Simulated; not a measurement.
**Bands by layer and vacuum level of the (100) face of fcc Al (8-atom slab)**

Aim: the bands that angle-resolved photoemission would see on the (100) face of fcc Al (8-atom slab), and the vacuum level.

What experiments report for this system:
- Work function, clean Al(100): 4.41 eV (quoted literature experimental value). Quoted in “Microstructure, Corrosion and Mechanical Properties of TiC Particles/Al-5Mg Composite Fillers for Tungsten Arc Welding of 5083 Aluminum Alloy”, 2019, pmc:6766326.
- Band energy, surface-state band bottom at Gamma-bar, energy below Fermi level: 2.76 eV (angle-resolved UPS (He I); sputtered and annealed clean single-crystal surface; Band bottom from a parabolic fit to the photoemission dispersion; Table II credits the experimental values to ref. 10). Quoted in “Theoretical analysis of the electronic structure of the stable and metastable c(2x2) phases of Na on Al(001): Comparison with angle-resolved ultra-violet photoemission spectra”, 1998, arxiv:cond-mat/9808012.

Method: DFT, PBEsol, plane-wave PAW, default files, scalar-relativistic.

## 1. Set-up

The cell holds 8 atoms: 8 Al. Its edges and angles: a = 2.864 Å, b = 4.050 Å, c = 30.174 Å, α = 90.0°, β = 90.0°, γ = 135.0°. It derives from Al. How the cell was made: stoichiometric; both faces alike. Regions: L1, 1 atom (1 Al); L2, 1 atom (1 Al); L3, 1 atom (1 Al); mid, 2 atoms (2 Al); rest, 3 atoms (3 Al). Vacuum lies along c.

## 2. Relaxation

Levels and vacuum steps follow bond lengths, so the atoms are relaxed first. 2 atoms are held to stand for the bulk.

Input file input.yaml:

```yaml
crystal:
  lattice:
    - [2.8635066922, 0.0, 0.0]
    - [-2.8635066922, 2.8635066922, 0.0]
    - [0.0, 0.0, 30.173635]
  atoms:
    - { symbol: Al, position: [1.0, 1.0, 0.734867874] }
    - { symbol: Al, position: [1.0, 0.5, 0.667762767] }
    - { symbol: Al, position: [1.0, 1.0, 0.60065766] }
    - { symbol: Al, position: [1.0, 0.5, 0.533552553] }
    - { symbol: Al, position: [1.0, 1.0, 0.466447447] }
    - { symbol: Al, position: [1.0, 0.5, 0.39934234] }
    - { symbol: Al, position: [1.0, 1.0, 0.332237233] }
    - { symbol: Al, position: [1.0, 0.5, 0.265132126] }
kpoints:
  mp_grid: { grid: [14, 14, 1] }
scf:
  occupations: { method: fermi_dirac, width: 0.05 }
  n_extra_bands: 8
hamiltonian:
  xc: pbesol
  pseudopotentials: { kind: paw }
output:
  forces: true
  write_potential: true
  volumetric_format: []
relax:
  f_tol: 0.03
  max_steps: 45
  constraints: [{ sites: [3, 4] }]
```

On the command line:

```
$ dft run input.yaml --threads 4 --pin off --max-ram 10240MiB --backend cpu --events-out ev --progress --plain --runs-dir out
```

Numbers of over 12 decimals in the logs are rounded to 6 here.

What it wrote:

```text
scf.n_extra_bands = 8 over 12 filled bands (N_el = 24.0): the run solves 20 bands
Engine: dft, x86_64-unknown-linux-gnu
Pseudopotentials: kind: paw
Pseudopotential: Al, paw, valence charge 3, recommended cutoff 420 eV (normal), Al.paw
Functional definition: PBEsol
  exchange = pbesol_x
  correlation = pbesol_c
Crystal: 8 atoms, lattice volume = 247.414 Å³
Basis set: ecut = 420 eV, 4833 PW (Γ), exchange–correlation on 40×60×432 points (8 copies of the dense FFT grid, shifted against one another)
Bands: 20, of which v1, the nominal top of the filled ones, is band 12 counted from 1 (11 counted from 0)
Symmetry: 16 space group operations
Space group: P4/nmm (ITA 129), of the structure as read, at distance tolerance 6.3e-5 Å
k-points: 36 of 196
Non-local potential: Al, projectors of the file, l = 0: 2, l = 1: 2, l = 2: 1
PAW form: soft (Blöchl's): semilocal exchange-correlation on the pseudo side does not see the compensation charge
PAW frozen core: Al, regenerated for the run's functional, and the local potential with it (the file was generated under x = pbe(κ = 0.804, μ = 0.219515), c = pbe(β = 0.066725))
PAW one-centre angular grid: Al, 110 points (default); XC on 64 Gauss nodes
Initial density: superposition of atomic densities (neutral atoms: chi_scale 0, normalization atom), corrected by the library's trained network
Initial wavefunctions: pseudopotential atomic-orbital guess
Functional: x = pbesol(κ = 0.804, μ = 0.123457), c = pbesol(β = 0.046)
SCF iter   1: F=—  HF=-4195.258522 eV  |F-HF|=—  |Δ(HF+E_count)|=         —  Δρ=1.66e-3  dr2=2.47e-1  ethr=1.77e-3  ⟨swp⟩=9.3  Hψ=5111  notcnv=0  defer=6
preconditioner: auto → LDOS  [metal: Δε(μ)=0.034 eV  Ē_g=6.594 eV  σ=0.050 eV  W_gap=0.17  n_scr=16 (ndim 8)  ℏωp=11.6 eV  f_vac=0.377  D(μ)=3.24/eV (n_scr^D=14)  β→1.0]
SCF iter   2: F=—  HF=-4195.251250 eV  |F-HF|=—  |Δ(HF+E_count)|=   7.27e-3  Δρ=5.75e-4  dr2=1.02e-2  ethr=1.03e-3  ⟨swp⟩=1.2  Hψ=1025  notcnv=0  defer=22
SCF iter   3: F=—  HF=-4195.250884 eV  |F-HF|=—  |Δ(HF+E_count)|=   3.66e-4  Δρ=7.61e-5  dr2=1.04e-4  ethr=4.25e-5  ⟨swp⟩=1.5  Hψ=742  notcnv=0  defer=42
iter 4 did not close the SCF: its close was put off for the readings that it lacked (scf_convergence_deferred on its scf_iter line)
SCF iter   4: F=-4195.250888 eV  HF=-4195.250888 eV  |F-HF|=3.42e-8  |Δ(HF+E_count)|=   3.86e-6  Δρ=2.10e-5  dr2=2.66e-6  ethr=4.32e-7  ⟨swp⟩=2.5  Hψ=1212  notcnv=0  defer=42
iter 5 did not close the SCF: its close was put off for the readings that it lacked (scf_convergence_deferred on its scf_iter line)
SCF iter   5: F=-4195.250890 eV  HF=-4195.250890 eV  |F-HF|=6.49e-8  |Δ(HF+E_count)|=   1.87e-6  Δρ=4.05e-6  dr2=2.06e-7  ethr=1.11e-8  ⟨swp⟩=2.6  Hψ=1216  notcnv=0  defer=41
SCF iter   6: F=-4195.250890 eV  HF=-4195.250890 eV  |F-HF|=8.04e-9  |Δ(HF+E_count)|=   6.17e-8  Δρ=1.40e-6  dr2=1.57e-8  ethr=8.59e-10  ⟨swp⟩=8.4  Hψ=5165  notcnv=0
SCF 1 converged in 6 iterations: F = -4195.250890 eV  dr2 = 1.57e-8
  greatest PAW one-centre occupation: 0.480 electrons in one spin orbital (limit 2), on the Al atom at site 7 (counted from 0), in its partial waves of l = 0
relax step   1: F+E_penalty+E_count = -4195.25088975 eV  Δ(F+E_penalty+E_count) = +0.000e0 eV  max|allowed force component| = 6.153e-2 eV/Å  Δτ_max = 0.0000 Å  (6 SCF iters, dr2 threshold 2.25e-5 eV, accepted)
Initial density: handed on by an earlier stage of this run
Initial wavefunctions: those handed on with the density
iter 1 solved again at ethr=9.90e-4 eV; its pass at ethr=3.10e-3 eV (dr2=2.38e-1 eV) is discarded
SCF iter   1: F=—  HF=-4195.271256 eV  |F-HF|=—  |Δ(HF+E_count)|=         —  Δρ=2.23e-3  dr2=2.35e-1  ethr=9.90e-4  ⟨swp⟩=1.1  Hψ=3618  notcnv=0  defer=35
preconditioner: auto → LDOS  [metal: Δε(μ)=0.011 eV  Ē_g=6.654 eV  σ=0.050 eV  W_gap=0.05  n_scr=16 (ndim 8)  ℏωp=11.6 eV  f_vac=0.383  D(μ)=3.58/eV (n_scr^D=14)  β→1.0]
SCF iter   2: F=—  HF=-4195.260170 eV  |F-HF|=—  |Δ(HF+E_count)|=   1.11e-2  Δρ=4.54e-4  dr2=5.58e-3  ethr=9.78e-4  ⟨swp⟩=1.5  Hψ=750  notcnv=0  defer=35
SCF iter   3: F=—  HF=-4195.258442 eV  |F-HF|=—  |Δ(HF+E_count)|=   1.73e-3  Δρ=1.66e-4  dr2=1.96e-4  ethr=2.33e-5  ⟨swp⟩=2.0  Hψ=1087  notcnv=0  defer=47
SCF iter   4: F=—  HF=-4195.258421 eV  |F-HF|=—  |Δ(HF+E_count)|=   2.06e-5  Δρ=2.63e-5  dr2=3.71e-6  ethr=8.15e-7  ⟨swp⟩=2.4  Hψ=1093  notcnv=0  defer=47
SCF iter   5: F=—  HF=-4195.258380 eV  |F-HF|=—  |Δ(HF+E_count)|=   4.17e-5  Δρ=5.69e-6  dr2=4.28e-7  ethr=4.17e-10  ⟨swp⟩=11.9  Hψ=5500  notcnv=0
SCF iter   6: F=-4195.258380 eV  HF=-4195.258380 eV  |F-HF|=5.49e-9  |Δ(HF+E_count)|=   1.02e-7  Δρ=1.60e-6  dr2=3.01e-8  ethr=4.17e-10  ⟨swp⟩=9.9  Hψ=4512  notcnv=0
SCF 2 converged in 6 iterations: F = -4195.258380 eV  dr2 = 3.01e-8
relax step   2: F+E_penalty+E_count = -4195.25837961 eV  Δ(F+E_penalty+E_count) = -7.490e-3 eV  max|allowed force component| = 2.013e-2 eV/Å  Δτ_max = 0.0910 Å  (6 SCF iters, accepted)
NSCF: frozen V_eff on 36 k-points
the search or the solves at the SCF's close seem to have found levels that the self-consistency loop had missed (the run counts 2). By its estimate they hold under 1e-12 electrons; where the run keeps them, the occupations were computed again with them
SCF converged after 6 iterations
Free energy (F): -4195.258380 eV
Harris-Foulkes:  -4195.258380 eV  (|F-HF|=5.49e-9)
Internal energy: -4195.230280 eV  (E = F + TS)
E sigma→0 (E₀):  -4195.244330 eV
Entropy (-TS):   -0.028100 eV (-3.512 meV/atom)
Fermi energy:    2.202185 eV
--- Per-component energies (eV) ---
  E_band       = -48.568069
  E_kinetic    = 178.343391
  E_local      = -7001.989007  (includes V_loc(G=0)·N_el)
  E_nonlocal   = 83.677220
  E_hartree    = 3474.916956
  E_xc         = -312.454962
  E_vxc        = -229.610897  (∫ρ·V_xc dr)
  E_paw        = -3637.541041  (= ΣΔE_a)
  E_vpaw       = -28.820879  (= ΣTr[D̂ρ^β])
  E_aug_tail   = -0.000020  (compensation charges beyond the density's cutoff)
  E_ewald      = 3019.664071
  E_core_change = 0.153112  (= ΣΔE_core)
  E_smearing   = -0.028100  (= −TS)
  E_closure    = 0.000000  (closes the sum)
  Σ components = -4195.258380   (vs F -4195.258380, Δ=0.00e0)
--- Forces (eV/Å), atoms counted from 1 ---
  atom   1  Al     0.00000000    -0.00000000     0.00876783
  atom   2  Al    -0.00000000     0.00000000     0.00973405
  atom   3  Al    -0.00000000     0.00000000     0.02012583
  atom   4  Al    -0.00000000     0.00000000    -0.20921895
  atom   5  Al     0.00000000     0.00000000     0.20921895
  atom   6  Al    -0.00000000     0.00000000    -0.02012583
  atom   7  Al     0.00000000     0.00000000    -0.00973405
  atom   8  Al     0.00000000    -0.00000000    -0.00876783
  max |Σ_I F_I| component: 1.91e-17 eV/Å
--- Band table (eV; the first three rows and the last of 36) ---
  k-point 0: bands = [... 8 lower, 0.0072, 2.4575, 4.2214, 5.6502, 6.3078, 7.2149, 7.2936, 7.4827, ... 4 higher]
  k-point 1: bands = [... 8 lower, 0.0920, 2.5415, 4.3015, 5.7232, 5.7963, 6.1414, 6.4105, 6.7883, ... 4 higher]
  k-point 2: bands = [... 8 lower, 0.3463, 2.7702, 3.8519, 4.0902, 4.6546, 4.8128, 5.6103, 6.0207, ... 4 higher]
  k-point 35: bands = [... 8 lower, 1.0293, 1.0293, 1.1451, 1.1451, 1.6812, 1.6812, 2.2444, 2.2444, ... 4 higher]
--- Relaxed structure (2 steps of the walk, 2 accepted, 0 SCFs on fresh bases) ---
  F+E_penalty+E_count = -4195.25837961 eV   max|allowed force component| = 2.013e-2 eV/Å
  atoms:
    - { symbol: Al, position: [1.000000, 1.000000, 0.731851] }
    - { symbol: Al, position: [1.000000, 0.500000, 0.664903] }
    - { symbol: Al, position: [1.000000, 1.000000, 0.598751] }
    - { symbol: Al, position: [1.000000, 0.500000, 0.533553] }
    - { symbol: Al, position: [1.000000, 1.000000, 0.466447] }
    - { symbol: Al, position: [1.000000, 0.500000, 0.401249] }
    - { symbol: Al, position: [1.000000, 1.000000, 0.335097] }
    - { symbol: Al, position: [1.000000, 0.500000, 0.268149] }
```

Run time: 5 s. Hardware: 4 threads of AMD EPYC 7R13 (Zen 3), shared host; peak memory 0.68 GiB; 18 s of CPU time.

The steps of the relaxation:

| step | energy less that of the first step (eV) | largest force component (eV/Å) |
| --- | --- | --- |
| 1 | 0.0000 | 0.0615 |
| 2 | -0.0075 | 0.0201 |

Forces are held to the 16 operations that the run works with; a distortion that breaks them can't arise in this run.

The atoms that moved most (Å):

| atom | dx | dy | dz | length |
| --- | --- | --- | --- | --- |
| Al8 | 0.000 | 0.000 | 0.091 | 0.091 |
| Al1 | 0.000 | 0.000 | -0.091 | 0.091 |
| Al7 | 0.000 | 0.000 | 0.086 | 0.086 |
| Al2 | 0.000 | 0.000 | -0.086 | 0.086 |
| Al6 | 0.000 | 0.000 | 0.058 | 0.058 |
| Al3 | 0.000 | 0.000 | -0.058 | 0.058 |

Numbers from this step:

| Property | Result |
| --- | --- |
| free energy | -4195.2584 eV |
| energy at zero smearing | -4195.2443 eV |
| smearing term TS | 0.02810 eV |
| Fermi energy | 2.202 eV |
| symmetry operations | 16 |
| work function, upper face | 4.337 eV |
| work function, lower face | 4.337 eV |

The relaxation ends 0.9 meV an atom lower, with a largest force component of 0.020 eV/Å on the free atoms.

## 3. Bands by layer

This is the main run. States are solved along the surface zone's path and weighed by where they lie along the normal, since photoemission sees the top layers.

Input file input.yaml:

```yaml
crystal:
  lattice:
    - [2.8635066922, 0.0, 0.0]
    - [-2.8635066922, 2.8635066922, 0.0]
    - [0.0, 0.0, 30.173635]
  atoms:
    - { symbol: Al, position: [1.0, 1.0, 0.731851389] }
    - { symbol: Al, position: [1.0, 0.5, 0.6649026513] }
    - { symbol: Al, position: [1.0, 1.0, 0.5987508368] }
    - { symbol: Al, position: [1.0, 0.5, 0.533552553] }
    - { symbol: Al, position: [1.0, 1.0, 0.466447447] }
    - { symbol: Al, position: [1.0, 0.5, 0.4012491632] }
    - { symbol: Al, position: [1.0, 1.0, 0.3350973487] }
    - { symbol: Al, position: [1.0, 0.5, 0.268148611] }
kpoints:
  mp_grid: { grid: [18, 18, 1] }
scf:
  occupations: { method: fermi_dirac, width: 0.05 }
  n_extra_bands: 9
hamiltonian:
  xc: pbesol
  pseudopotentials: { kind: paw }
output:
  forces: true
  write_potential: true
  volumetric_format: []
  efg: { contact_densities: true }
  dos:
    projected: true
    de: 0.05
    e_range: [-30, 12]
    method: { smearing: { sigma: 0.15, scheme: gaussian } }
  eigenstates:
    kpoints:
      - [0.5, 0.0, 0.0]
      - [0.45833333, 0.0, 0.0]
      - [0.41666667, 0.0, 0.0]
      - [0.375, 0.0, 0.0]
      - [0.33333333, 0.0, 0.0]
      - [0.29166667, 0.0, 0.0]
      # [... 29 more points ...]
      - [0.05555556, 0.05555556, 0.0]
      - [0.02777778, 0.02777778, 0.0]
    e_range: [-8.0, 4.0]
    unfold:
      supercell_matrix: [[1, 0, 0], [0, 1, 0], [0, 0, 1]]
      layers:
        axis: 3
        edges: [0.135582, 0.368173, 0.399975, 0.600025, 0.631826, 0.864417]
```

What it wrote:

```text
[...]
Crystal: 8 atoms, lattice volume = 247.414 Å³
Basis set: ecut = 420 eV, 4833 PW (Γ), exchange–correlation on 40×60×432 points (8 copies of the dense FFT grid, shifted against one another)
Bands: 21, of which v1, the nominal top of the filled ones, is band 12 counted from 1 (11 counted from 0)
Symmetry: 16 space group operations
[...]
k-points: 55 of 324
[...]
SCF iter   1: F=—  HF=-4195.255370 eV  |F-HF|=—  |Δ(HF+E_count)|=         —  Δρ=1.54e-3  dr2=1.60e-1  ethr=1.77e-3  ⟨swp⟩=9.2  Hψ=8086  notcnv=0  defer=15
[...]
SCF iter   6: F=-4195.249104 eV  HF=-4195.249104 eV  |F-HF|=5.04e-9  |Δ(HF+E_count)|=   2.38e-7  Δρ=1.34e-6  dr2=1.25e-8  ethr=4.17e-10  ⟨swp⟩=19.8  Hψ=10680  notcnv=0
SCF 1 converged in 6 iterations: F = -4195.249104 eV  dr2 = 1.25e-8
[...]
NSCF: frozen V_eff on 37 k-points
SCF converged after 6 iterations
Free energy (F): -4195.249104 eV
[...]
Internal energy: -4195.218988 eV  (E = F + TS)
E sigma→0 (E₀):  -4195.234046 eV
Entropy (-TS):   -0.030116 eV (-3.764 meV/atom)
Fermi energy:    2.230072 eV
[...]
--- Forces (eV/Å), atoms counted from 1 ---
  atom   1  Al    -0.00000000     0.00000000    -0.03178942
  atom   2  Al     0.00000000     0.00000000     0.00991056
  atom   3  Al     0.00000000     0.00000000     0.04605434
  atom   4  Al    -0.00000000     0.00000000    -0.20575144
  atom   5  Al     0.00000000     0.00000000     0.20575144
  atom   6  Al    -0.00000000     0.00000000    -0.04605434
  atom   7  Al     0.00000000     0.00000000    -0.00991056
  atom   8  Al     0.00000000     0.00000000     0.03178942
  max |Σ_I F_I| component: 2.78e-17 eV/Å
--- PAW observables at the nuclei: V_zz in 10²¹ V/m², potentials from the cell's mean, atoms counted from 1 ---
  atom   1  Al V_zz =    +1.160264   η = 0.0000   by run symmetry: allowed
            electrostatic potential = -1222.872313 V   contact ρ = 10048.307330 e/Å³
  atom   2  Al V_zz =    -0.142621   η = 0.0000   by run symmetry: allowed
            electrostatic potential = -1222.938462 V   contact ρ = 10045.215414 e/Å³
  atom   3  Al V_zz =    +0.027827   η = 0.0000   by run symmetry: allowed
            electrostatic potential = -1222.994223 V   contact ρ = 10045.344346 e/Å³
  atom   4  Al V_zz =    -0.109595   η = 0.0000   by run symmetry: allowed
            electrostatic potential = -1222.979856 V   contact ρ = 10045.191556 e/Å³
  atom   5  Al V_zz =    -0.109595   η = 0.0000   by run symmetry: allowed
            electrostatic potential = -1222.979856 V   contact ρ = 10045.191556 e/Å³
  atom   6  Al V_zz =    +0.027827   η = 0.0000   by run symmetry: allowed
            electrostatic potential = -1222.994223 V   contact ρ = 10045.344346 e/Å³
  atom   7  Al V_zz =    -0.142621   η = 0.0000   by run symmetry: allowed
            electrostatic potential = -1222.938462 V   contact ρ = 10045.215414 e/Å³
  atom   8  Al V_zz =    +1.160264   η = 0.0000   by run symmetry: allowed
            electrostatic potential = -1222.872313 V   contact ρ = 10048.307330 e/Å³
--- Band table (eV; the first three rows and the last of 55) ---
  k-point 0: bands = [... 8 lower, 0.0099, 2.4603, 4.2233, 5.6480, 6.3041, 7.2125, 7.2915, 7.4875, ... 5 higher]
  k-point 1: bands = [... 8 lower, 0.0612, 2.5113, 4.2725, 5.6987, 6.2203, 6.3518, 6.5990, 7.1775, ... 5 higher]
  k-point 2: bands = [... 8 lower, 0.2151, 2.6597, 4.3922, 4.7043, 5.1020, 5.6479, 5.9209, 6.4773, ... 5 higher]
  k-point 54: bands = [... 8 lower, 1.0403, 1.0403, 1.1507, 1.1507, 1.6877, 1.6877, 2.2498, 2.2498, ... 5 higher]
```

Run time: 9.5 s. Hardware: 4 threads; peak memory 0.74 GiB.

Numbers from this step:

- free energy: -4195.2491 eV
- energy at zero smearing: -4195.2340 eV
- smearing term TS: 0.03012 eV
- Fermi energy: 2.230 eV
- zero of energy: Fermi level
- share of occupied states in no projected shell: 0.0147 of the occupied states in the window
- DOS at the Fermi level: 3.634 states/eV/cell
- work function, upper face: 4.302 eV
- work function, lower face: 4.302 eV

A(k,E), total over k along the path and E. Zero: Fermi level.

Values in eV⁻¹, 12 rows by 16 columns, each cell a mean:
```
3.3 2.5 3.0 0.5 0.2 1.5 1.3 1.9 2.4 2.8 1.3 1.2 1.1 0.2 1.5 1.3
3.9 3.4 1.7 0.8 1.1 1.3 1.4 1.0 2.1 2.4 1.6 1.7 0.8 1.1 1.3 1.4
3.9 3.0 1.5 0.1 0.1 1.3 1.4 1.2 1.3 1.9 1.2 1.8 0.1 0.1 1.3 1.4
4.6 2.7 1.1 0.3 0.1 1.9 1.2 1.4 1.9 2.1 1.4 1.9 0.4 0.1 1.9 1.2
3.2 2.0 0.8 1.0 1.1 1.3 1.7 1.5 1.4 1.9 1.7 1.4 0.9 1.1 1.3 1.7
3.2 1.0 0.6 0.9 0.7 1.0 1.3 1.5 2.2 2.0 1.7 1.0 0.9 0.7 1.0 1.3
1.3 0.7 0.5 0.4 0.7 0.6 2.1 1.6 1.5 1.3 2.7 0.6 0.4 0.7 0.6 2.1
0.6 0.9 0.8 0.5 0.2 0.7 2.1 2.0 1.9 1.4 2.1 0.7 0.5 0.2 0.7 2.1
0.5 1.2 0.6 0.8 1.1 0.6 1.7 2.5 0.7 1.3 1.9 0.7 0.8 1.1 0.6 1.7
0.1 1.5 0.8 0.5 0.2 0.9 1.9 2.7 1.1 1.6 1.5 0.8 0.5 0.2 0.9 1.9
0.0 1.0 1.0 0.8 1.1 0.6 2.0 2.3 1.5 1.4 1.1 1.0 0.8 1.1 0.6 2.0
0.0 0.8 0.9 0.8 0.5 0.9 1.2 0.9 1.9 0.4 0.8 0.9 0.8 0.5 0.9 1.2
```
Columns: k along the path (Å⁻¹) from 0 to 6.20 (not evenly spaced); rows upwards: E (eV) from -7.7 to 1.29.

A(k,E), top over k along the path and E. Zero: Fermi level.

Ten even steps from '0' (0.00 eV⁻¹) to '9' (1.31 eV⁻¹), each cell a mean:
```
765564000220454668432240002214
476532100421453257132141004114
965840233224203355234312332241
767530000034212436314220000242
865630000032121222221500000311
995430000054452136235410000544
845312000043113244431420001431
965122201333212554325422013421
452202243133442132323122431334
732002100214232434444121002242
332111312203114442323103122031
120110132013543511444201320235
031210000013232202451010000132
013102000113226421442110001142
020111201201662211252012012026
013220133011335012440201320113
002011000022674332242120000236
003212000201343113212020002013
001120212211463442121202121115
001211132022333122013111320133
000212000111202331002110001111
000331201213100110003212011130
```
Columns: k along the path (Å⁻¹) from 0 to 6.20 (not evenly spaced); rows upwards: E (eV) from -7.7 to 1.29.

(Part 1 of 2 ends here.)

[Logs are printed without paths, hosts, clocks, repeated set-up lines and the standing remarks that a program may print on its own settings, such as how far it seeks lower states.]

[Hosts, paths, dates, database ids (printed as entryN), source tags and the programs' standing remarks are cut or masked in the printed files.]

[Maps of the electrostatic potential energy from the program leave out the sawtooth potential of an applied field or a dipole correction, so their vacuum need not be flat; work functions include it.]
